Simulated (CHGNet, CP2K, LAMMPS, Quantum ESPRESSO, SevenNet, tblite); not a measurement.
# Pressure against volume in a static frame of aqueous Cs+ and SO4 2-, 1.9 mol of salt per kg of water from 330 K (94 atoms), SevenNet 0

Density of this cell: 1.52 g/cm³. The cell holds 94 atoms: 33 O, 1 S, 58 H and 2 Cs. Cell: a = 9.892 Å, b = 9.892 Å, c = 9.892 Å, α = 90.0°, β = 90.0°, γ = 90.0°. 29 H2O, 2 Cs+, 1 SO4 2- placed at random, at 1.52 g/cm³; overlaps pushed apart, then 10 ps at 420 K with Joung-Cheatham ions (J. Phys. Chem. B 112, 9020 (2008)); MMFF94 bonds, angles, torsions, charges and radii (Halgren, J. Comput. Chem. 17, 490 (1996)) in harmonic and 12-6 forms; SPC/E water (Berendsen, Grigera and Straatsma, J. Phys. Chem. 91, 6269 (1987)). Snapshot after 20 ps at 330 K and fixed volume. Then the atoms were relaxed with SevenNet 0 in the fixed cell.

Calculated with SevenNet 0: SevenNet 0, trained on PBE(+U) plane-wave data, no dispersion term. The unchanged cell has V0 = 10.298 Å³ an atom and P0 = 0.476 GPa. It is scaled evenly, and SevenNet 0 relaxes the atoms at each volume before the single point.

| volume (Å³/atom) | pressure (GPa) |
| --- | --- |
| 9.6798 | 1.261 |
| 9.9887 | 1.021 |
| 10.607 | ? |
| 10.915 | -0.1834 |

Task: Fit a second-order expansion in ln V to the rows given and interpolate to the withheld row.

Worked fit:

To second order in u = ln(V/V0), P = P0 − B u + ½ B B′ u², with B the bulk modulus at V0 and B′ its pressure derivative. So v = (P − P0)/u is a line in u, with intercept −B and slope ½ B B′.

| u | v (GPa) |
| --- | --- |
| -0.0618754 | -12.6868 |
| -0.0304592 | -17.8731 |
| 0.0582689 | -11.3216 |

With n = 3: mean u = -0.0113552, mean v = -13.9605, Σ(u − ū)² = 0.0077648, Σ(u − ū)(v − v̄) = 0.19413. Slope b = 0.19413 / 0.0077648 = 25.001; intercept a = v̄ − b ū = -13.677.

So B = 13.7 GPa and B′ = 2b/B = 3.7. At the withheld volume u = 0.02956, v = a + b u = -12.94 GPa, and P = P0 + u v.

Prediction at 10.607: 0.09388 GPa. The run gave 0.023 GPa, so the fit is high by 0.071 GPa (4.9 % of the range of the table).

B′ = 3.7 rests on three points, and the miss at the fourth puts it in doubt. Among the rows given, the largest miss of the fit is at 9.6798, by 0.16 GPa (11 % of the range of the table).

Limits: Static cells at zero temperature, with the cell shape held.

Wall times in the study that this comes from, which may hold more runs than are used here (Cs2H58SO33, 94 atoms), on shared hosts:

| program | run | hardware | runs | wall time |
| --- | --- | --- | --- | --- |
| LAMMPS | preparing the cell | 1 thread of Arm Neoverse V1 | 1 | 17 s |

[Hosts, paths, dates, database ids (printed as entryN), source tags and the programs' standing remarks are cut or masked in the printed files.]

[The MMFF94 radii named for the starting cell were scaled by 0.96; in molecules described by MMFF94, hydrogen bound to N, O or S took a small fixed 12-6 site in their place.]

[This study's Quantum ESPRESSO runs used version 7.5.]
